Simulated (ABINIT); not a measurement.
An input for ABINIT 10.8.3 (WO3 (Pm-3m)):

```
acell 3*1.0 Angstrom
rprim 
  3.806204750000 0.000000000000 0.000000000000
  0.000000000000 3.806204750000 0.000000000000
  0.000000000000 0.000000000000 3.806204750000
ntypat 2
znucl 74 8
natom 4
typat 1 2 2 2
xred 
  0.000000000000 0.000000000000 0.000000000000
  0.000000000000 0.000000000000 0.500000000000
  0.000000000000 0.500000000000 0.000000000000
  0.500000000000 0.000000000000 0.000000000000
pp_dirpath "pseudos"
pseudos "W.upf, O.upf"
ecut 36
ngkpt 4 4 4
nshiftk 1
shiftk 0 0 0
kptopt 1
chksymbreak 0
istwfk *1
occopt 1
irdwfk 1
optdriver 4
nband 52
gwcalctyp 10
ecutsigx 36
symsigma 1
nkptgw 10
kptgw 
  0.0000000000 0.0000000000 0.0000000000
  0.2500000000 0.0000000000 0.0000000000
  0.5000000000 0.0000000000 0.0000000000
  0.2500000000 0.2500000000 0.0000000000
  0.5000000000 0.2500000000 0.0000000000
  0.5000000000 0.5000000000 0.0000000000
  0.2500000000 0.2500000000 0.2500000000
  0.5000000000 0.2500000000 0.2500000000
  0.5000000000 0.5000000000 0.2500000000
  0.5000000000 0.5000000000 0.5000000000
bdgw 
  8 25
  8 25
  8 25
  8 25
  8 25
  8 25
  8 25
  8 25
  8 25
  8 25
ecuteps 3.9
irdscr 1
ppmodel 1
irdqps 1
indata_prefix "in"
outdata_prefix "out"
tmpdata_prefix "tmp"
```

```sh
OMP_NUM_THREADS=1 mpirun -n 8 abinit run.abi > log
```

**Question.** How long will it take on 8 MPI ranks of Arm Neoverse N1, shared host, and how much memory?

It took 76 s; on shared hardware allow 38 s to 2.5 min. Peak host memory was 2.7 GiB.

[Paths, hosts, dates, memory and timing lines, banners, echoed tables and standing remarks are left out of the program output.]

[Logs are printed without paths, hosts, clocks, repeated set-up lines and the standing remarks that a program may print on its own settings, such as how far it seeks lower states.]

[Runs of the session that timed out or met a known fault of the program may be left out.]

[Hosts, paths, dates, database ids (printed as entryN), source tags and the programs' standing remarks are cut or masked in the printed files.]

[G0W0 gaps are taken among the corrected bands and points alone; a level outside them can change the order at an edge.]

[Where the unnamed code stands beside ABINIT at settings called matched, ABINIT's density can come from a denser mesh and the files from another edition; pairs whose starting gaps differed by over 0.03 eV were left out, so agreement reads better than it is.]
